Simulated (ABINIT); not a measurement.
An input for ABINIT 10.8.3 (Sr2GaSbO6 (I4/m)):

```
acell 3*1.0 Angstrom
rprim 
  -2.797294000000 2.797294000000 4.052986000000
  2.797294000000 -2.797294000000 4.052986000000
  2.797294000000 2.797294000000 -4.052986000000
ntypat 4
znucl 38 31 51 8
natom 10
typat 1 1 2 3 4 4 4 4 4 4
xred 
  0.750000000000 0.250000000000 0.500000000000
  0.250000000000 0.750000000000 0.500000000000
  0.000000000000 0.000000000000 0.000000000000
  0.500000000000 0.500000000000 0.000000000000
  0.791948000000 0.708613000000 0.500561000000
  0.291387000000 0.791948000000 0.083333333333
  0.708613000000 0.208052000000 0.916666666667
  0.208052000000 0.291387000000 0.499439000000
  0.747908000000 0.747908000000 0.000000000000
  0.252092000000 0.252092000000 0.000000000000
pp_dirpath "pseudos"
pseudos "Sr.upf, Ga.upf, Sb.upf, O.upf"
ecut 45
ngkpt 2 2 2
nshiftk 1
shiftk 0 0 0
kptopt 1
chksymbreak 0
iscf -2
irdden 1
istwfk *1
nband 100
nbdbuf 8
tolwfr 1e-09
nstep 60
prtvol 0
indata_prefix "in"
outdata_prefix "out"
tmpdata_prefix "tmp"
```

```sh
OMP_NUM_THREADS=1 mpirun -n 4 abinit run.abi > log
```

How long will it take on 4 MPI ranks of Arm Neoverse V1, shared host, and how much memory?

It took 54 s; on shared hardware allow 27 s to 1.8 min. Peak host memory was 0.53 GiB.

[Paths, hosts, dates, memory and timing lines, banners, echoed tables and standing remarks are left out of the program output.]

[Logs are printed without paths, hosts, clocks, repeated set-up lines and the standing remarks that a program may print on its own settings, such as how far it seeks lower states.]

[Runs of the session that timed out or met a known fault of the program may be left out.]

[Hosts, paths, dates, database ids (printed as entryN), source tags and the programs' standing remarks are cut or masked in the printed files.]

[G0W0 gaps are taken among the corrected bands and points alone; a level outside them can change the order at an edge.]

[Where the unnamed code stands beside ABINIT at settings called matched, ABINIT's density can come from a denser mesh and the files from another edition; pairs whose starting gaps differed by over 0.03 eV were left out, so agreement reads better than it is.]
